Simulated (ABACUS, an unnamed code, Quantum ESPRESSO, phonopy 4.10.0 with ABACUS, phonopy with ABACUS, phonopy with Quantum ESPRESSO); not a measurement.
# Er (P6_3/mmc): zone-centre modes from displaced atoms, part 2 of 2

Aim: the zone-centre modes of Er (P6_3/mmc) from the forces on displaced atoms, in more than one program.

Quantum ESPRESSO 7.5; DFT PBE, scalar-relativistic, plane waves, PseudoDojo norm-conserving, 4f in core pseudopotentials (first level; the others are named where they enter).

So far. Step 2 (A first look): No gap opens on this mesh, so smearing is kept; the start stands at -0.031 GPa. Step 5 (Force constants by phonopy, Quantum ESPRESSO PBE (own …): The lowest optical mode at Γ lies at 68 cm⁻¹.

**7. Displaced cells, ABACUS PBE (own cell)**

The input, forces.py:

```python
import os
import numpy as np
from ase.io import read, write
import re
import subprocess
from ase.calculators.calculator import Calculator, all_changes
from ase.data import atomic_masses, atomic_numbers
from ase.units import Bohr, GPa
from glob import glob

INPUT = """INPUT_PARAMETERS
calculation scf
basis_type pw
dft_functional pbe
ecutwfc 44.0
pseudo_dir ../pseudo
smearing_method fd
smearing_sigma 0.00735
scf_thr 1e-10
scf_nmax 200
mixing_type broyden
mixing_beta 0.5
symmetry 1
cal_force 1
cal_stress 0
"""
KPT = "K_POINTS\n0\nGamma\n15 15 8 0 0 0\n"


class Abacus(Calculator):
    implemented_properties = ['energy', 'free_energy', 'forces', 'stress']

    def calculate(self, atoms=None, properties=None, system_changes=all_changes):
        super().calculate(atoms, properties, system_changes)
        a, d = self.atoms, self.directory
        elements = list(dict.fromkeys(a.symbols))
        stru = 'ATOMIC_SPECIES\n' + ''.join(f'{e} {atomic_masses[atomic_numbers[e]]:.4f} {e}.upf\n' for e in elements)
        stru += f'\nLATTICE_CONSTANT\n{1 / Bohr:.10f}\n\nLATTICE_VECTORS\n' + ''.join('%.10f %.10f %.10f\n' % tuple(v) for v in a.cell)
        stru += '\nATOMIC_POSITIONS\nDirect\n'
        for e in elements:
            x = a.get_scaled_positions(wrap=False)[a.symbols == e]
            stru += f'\n{e}\n0.0\n{len(x)}\n' + ''.join('%.10f %.10f %.10f 1 1 1\n' % tuple(v) for v in x)
        os.makedirs(d, exist_ok=True)
        for name, text in (('INPUT', INPUT), ('KPT', KPT), ('STRU', stru)):
            open(f'{d}/{name}', 'w').write(text)
        subprocess.run('abacus > abacus.out', shell=True, cwd=d, check=True)
        log = open(f'{d}/OUT.ABACUS/running_scf.log').read()
        if 'convergence has not been achieved' in log:
            raise RuntimeError('SCF not converged')
        rows = lambda head, n, k: np.array([l.split()[-3:] for l in log.split(head)[-1].split('\n') if len(l.split()) == k and re.search(r'\d\.\d', l)][:n], float)
        self.results['energy'] = self.results['free_energy'] = float(re.findall(r'!FINAL_ETOT_IS\s+(\S+)', log)[-1])
        self.results['forces'] = rows('TOTAL-FORCE (eV/Angstrom)', len(a), 4)
        if 'TOTAL-STRESS' in log:
            self.results['stress'] = -rows('TOTAL-STRESS (KBAR)', 3, 3).flat[[0, 4, 8, 5, 2, 1]] * 0.1 * GPa


def calculator(label):
    return Abacus(directory=label)

forces = []
for name in sorted(glob('POSCAR-*')):
    atoms = read(name, format='vasp')
    atoms.calc = calculator(name.replace('POSCAR', 'disp'))
    forces.append(atoms.get_forces())
    print(name, 'energy', round(atoms.get_potential_energy(), 6), 'eV  largest force', round(float(abs(forces[-1]).max()), 5), 'eV/A', flush=True)
np.save('forces.npy', np.array(forces))
```

The input, POSCAR:

```
Er
 1.0000000000000000
     3.5606830887844367    0.0000000000000000    0.0000000000000000
    -1.7803415193922183    3.0836420241467213    0.0000000000000000
     0.0000000000000000    0.0000000000000000    5.5580413000000002
 Er 
   2
Direct
  0.3333333333333334  0.6666666666666667  0.2500000000000000
  0.6666666666666666  0.3333333333333334  0.7500000000000001
```

The input, displace.py:

```python
import phonopy
from phonopy.interface.calculator import read_crystal_structure, write_supercells_with_displacements

cell, info = read_crystal_structure('POSCAR', interface_mode='vasp')
ph = phonopy.Phonopy(cell, supercell_matrix=[1, 1, 1], primitive_matrix='P')
ph.generate_displacements(distance=0.02)
write_supercells_with_displacements('vasp', ph.supercell, ph.supercells_with_displacements)
ph.save('phonopy_disp.yaml')
print(len(ph.supercells_with_displacements), 'displaced supercells of', len(ph.supercell), 'atoms')
```

Launch:

```bash
$ python displace.py
$ OMP_NUM_THREADS=2 python forces.py
```

The program printed:

```text
Info: Local MPI proc number: 1,OpenMP thread number: 2,Total thread number: 2,Local thread limit: 192
POSCAR-001 energy -2456.903635 eV  largest force 0.06863 eV/A
```

Numbers from this step:

```yaml
net_force_left_over_by_displaced_cell: 0 eV/Å
```

The largest force component is 0.069 eV/Å. The forces are taken at 44 Ry, well under the cutoff of the relaxation, so they carry a larger basis error.

**8. From forces to phonons, ABACUS PBE (own cell)**

The input, phonons.py:

```python
import numpy as np
import phonopy

ph = phonopy.load('phonopy_disp.yaml', produce_fc=False, is_nac=False)
f = np.load('forces.npy')
ph.forces = f - f.mean(axis=1, keepdims=True)
ph.produce_force_constants()
ph.symmetrize_force_constants()
ph.run_qpoints([[0, 0, 0]])
print('THz', np.round(ph.qpoints.frequencies[0], 3))
ph.set_irreps([0, 0, 0], degeneracy_tolerance=0.05)
ph.show_irreps()
```

Launch:

```bash
$ python phonons.py
```

The program printed:

```text
THz [0.    0.    0.    2.042 2.042 3.451]

-------------------------------
  Irreducible representations
-------------------------------
q-point: [0. 0. 0.]
Point group: 6/mmm
Point group at q-point: 6/mmm

Original rotation matrices:

     1         2         3         4         5         6
 --------  --------  --------  --------  --------  --------
  1  0  0  -1  0  0   1 -1  0  -1  1  0   0 -1  0   0  1  0
  0  1  0   0 -1  0   1  0  0  -1  0  0   1 -1  0  -1  1  0
  0  0  1   0  0 -1   0  0  1   0  0 -1   0  0  1   0  0 -1

     7         8         9        10        11        12
 --------  --------  --------  --------  --------  --------
 -1  0  0   1  0  0  -1  1  0   1 -1  0   0  1  0   0 -1  0
  0 -1  0   0  1  0  -1  0  0   1  0  0  -1  1  0   1 -1  0
  0  0  1   0  0 -1   0  0  1   0  0 -1   0  0  1   0  0 -1

    13        14        15        16        17        18
 --------  --------  --------  --------  --------  --------
  0 -1  0   0  1  0  -1  0  0   1  0  0  -1  1  0   1 -1  0
 -1  0  0   1  0  0  -1  1  0   1 -1  0   0  1  0   0 -1  0
  0  0 -1   0  0  1   0  0 -1   0  0  1   0  0 -1   0  0  1

    19        20        21        22        23        24
 --------  --------  --------  --------  --------  --------
  0  1  0   0 -1  0   1  0  0  -1  0  0   1 -1  0  -1  1  0
  1  0  0  -1  0  0   1 -1  0  -1  1  0   0 -1  0   0  1  0
  0  0 -1   0  0  1   0  0 -1   0  0  1   0  0 -1   0  0  1

Transformation matrix:

 1.000 -0.000  0.000
 0.000  1.000  0.000
 0.000  0.000  1.000

Rotation matrices after transformation matrix:

     E         i        C6        S3        C3        S6
 --------  --------  --------  --------  --------  --------
  1  0  0  -1  0  0   1 -1  0  -1  1  0   0 -1  0   0  1  0
  0  1  0   0 -1  0   1  0  0  -1  0  0   1 -1  0  -1  1  0
  0  0  1   0  0 -1   0  0  1   0  0 -1   0  0  1   0  0 -1

    C2        sgh       C3        S6        C6        S3
 --------  --------  --------  --------  --------  --------
 -1  0  0   1  0  0  -1  1  0   1 -1  0   0  1  0   0 -1  0
  0 -1  0   0  1  0  -1  0  0   1  0  0  -1  1  0   1 -1  0
  0  0  1   0  0 -1   0  0  1   0  0 -1   0  0  1   0  0 -1

   C2''       sgv       C2'       sgd      C2''       sgv
 --------  --------  --------  --------  --------  --------
  0 -1  0   0  1  0  -1  0  0   1  0  0  -1  1  0   1 -1  0
 -1  0  0   1  0  0  -1  1  0   1 -1  0   0  1  0   0 -1  0
  0  0 -1   0  0  1   0  0 -1   0  0  1   0  0 -1   0  0  1

    C2'       sgd      C2''       sgv       C2'       sgd
 --------  --------  --------  --------  --------  --------
  0  1  0   0 -1  0   1  0  0  -1  0  0   1 -1  0  -1  1  0
  1  0  0  -1  0  0   1 -1  0  -1  1  0   0 -1  0   0  1  0
  0  0 -1   0  0  1   0  0 -1   0  0  1   0  0 -1   0  0  1

Character table:

  1 (  -0.000): Not found. Try adjusting tolerance value in IRREPS.
    ( 3,   0.0) ( 3, 180.0) ( 2,   0.0) ( 2, 180.0) ( 0,   0.0) ( 0,   0.0)
    ( 1, 180.0) ( 1,   0.0) ( 0,   0.0) ( 0,   0.0) ( 2,   0.0) ( 2, 180.0)
    ( 1, 180.0) ( 1,   0.0) ( 1, 180.0) ( 1,   0.0) ( 1, 180.0) ( 1,   0.0)
    ( 1, 180.0) ( 1,   0.0) ( 1, 180.0) ( 1,   0.0) ( 1, 180.0) ( 1,   0.0)

  4 (   2.042): E2g
    ( 2,   0.0) ( 2,   0.0) ( 1, 180.0) ( 1, 180.0) ( 1, 180.0) ( 1, 180.0)
    ( 2,   0.0) ( 2,   0.0) ( 1, 180.0) ( 1, 180.0) ( 1, 180.0) ( 1, 180.0)
    ( 0,   0.0) ( 0,   0.0) ( 0,   0.0) ( 0,   0.0) ( 0,   0.0) ( 0,   0.0)
    ( 0,   0.0) ( 0,   0.0) ( 0,   0.0) ( 0,   0.0) ( 0,   0.0) ( 0,   0.0)

  6 (   3.451): B1g
    ( 1,   0.0) ( 1,   0.0) ( 1, 180.0) ( 1, 180.0) ( 1,   0.0) ( 1,   0.0)
    ( 1, 180.0) ( 1, 180.0) ( 1,   0.0) ( 1,   0.0) ( 1, 180.0) ( 1, 180.0)
    ( 1, 180.0) ( 1, 180.0) ( 1,   0.0) ( 1,   0.0) ( 1, 180.0) ( 1, 180.0)
    ( 1,   0.0) ( 1,   0.0) ( 1, 180.0) ( 1, 180.0) ( 1,   0.0) ( 1,   0.0)
```

Numbers from this step:

```
highest optical zone-centre mode (no LO-TO term) : 115.1 cm⁻¹
lowest optical zone-centre mode                  : 68.12 cm⁻¹
```

No LO-TO term; unit eigenvectors of the mass-weighted matrix. Modes at Γ:

```
mode  frequency (cm⁻¹)
   1               0.0
   2               0.0
   3               0.0
   4              68.1
   5              68.1
   6             115.1
```

The highest optical mode goes from 115.2 cm⁻¹ in the first level to 115.1 cm⁻¹ in its own cell, of the same volume.

**9. Side by side: Quantum ESPRESSO PBE PseudoDojo 44 (own cell) and ABACUS PBE PseudoDojo 44 (own cell)**

Modes are matched by rank at each shared wavevector, so modes of unlike symmetry can be paired where their order differs.

Numbers from this step:

* root-mean-square difference: 0.02 cm⁻¹
* largest difference: 0.04 cm⁻¹

Mode numbers are those of the first run; the acoustic modes at Γ are left out. Frequencies side by side, by row:

```
q (reciprocal lattice)  mode  Quantum ESPRESSO PBE PseudoDojo 44 (own cell) (cm⁻¹)  ABACUS PBE PseudoDojo 44 (own cell) (cm⁻¹)
                 0 0 0     4                                                 68.13                                       68.12
                 0 0 0     5                                                 68.13                                       68.12
                 0 0 0     6                                                 115.2                                       115.1
```

The largest difference on the solved modes is 0.04 cm⁻¹, 0.035 % of the first level's highest frequency.

**10. The ladder**

Results are set side by side.

Optical modes at the zone centre, no LO-TO term. Levels:

```
                                        level  volume (Å³/atom)  highest (cm⁻¹)  median (cm⁻¹)  lowest optical (cm⁻¹)  imaginary modes
Quantum ESPRESSO PBE PseudoDojo 44 (own cell)              30.5           115.2           68.1                   68.1                0
          ABACUS PBE PseudoDojo 44 (own cell)             30.51           115.1           68.1                   68.1                0
```

The highest mode spans 115.1 to 115.2 cm⁻¹ over the rows.

**11. Results**

```json
{
 "space group after relaxation": "P6_3/mmc",
 "highest and lowest optical mode, Quantum ESPRESSO PBE PseudoDojo 44 (own cell)": "115 and 68 cm⁻¹",
 "highest and lowest optical mode, ABACUS PBE PseudoDojo 44 (own cell)": "115 and 68 cm⁻¹",
 "highest optical zone-centre mode (no LO-TO term) (first level)": "115.2 cm⁻¹"
}
```

What this shows: With Quantum ESPRESSO PBE the optical modes of Er at the zone centre run from 68 to 115 cm⁻¹, so it is stable at Γ. Each in its own relaxed cell, ABACUS PBE PseudoDojo 44 misses Quantum ESPRESSO PBE PseudoDojo 44 by 0.017 % of its highest frequency (root mean square). Where modes are paired by rank, a crossing of modes can hide larger changes than these shares show. No row of the table has an imaginary mode at the zone centre; other wavevectors were not solved. These are harmonic frequencies at zero temperature: anharmonic shifts and linewidths and thermal expansion are left out. Spin-orbit coupling is left out, which can matter for the heavy elements here. In a metal the frequencies hang on the k mesh and the smearing, most of all near Kohn anomalies. The 4f electrons are frozen in the core as for a trivalent ion, so their moments and any magnetic order are left out.

[Host names and launcher messages were left out of these logs when they were recorded.]

[Logs are printed without paths, hosts, clocks, repeated set-up lines and the standing remarks that a program may print on its own settings, such as how far it seeks lower states.]

[Hosts, paths, dates, database ids (printed as entryN), source tags and the programs' standing remarks are cut or masked in the printed files.]
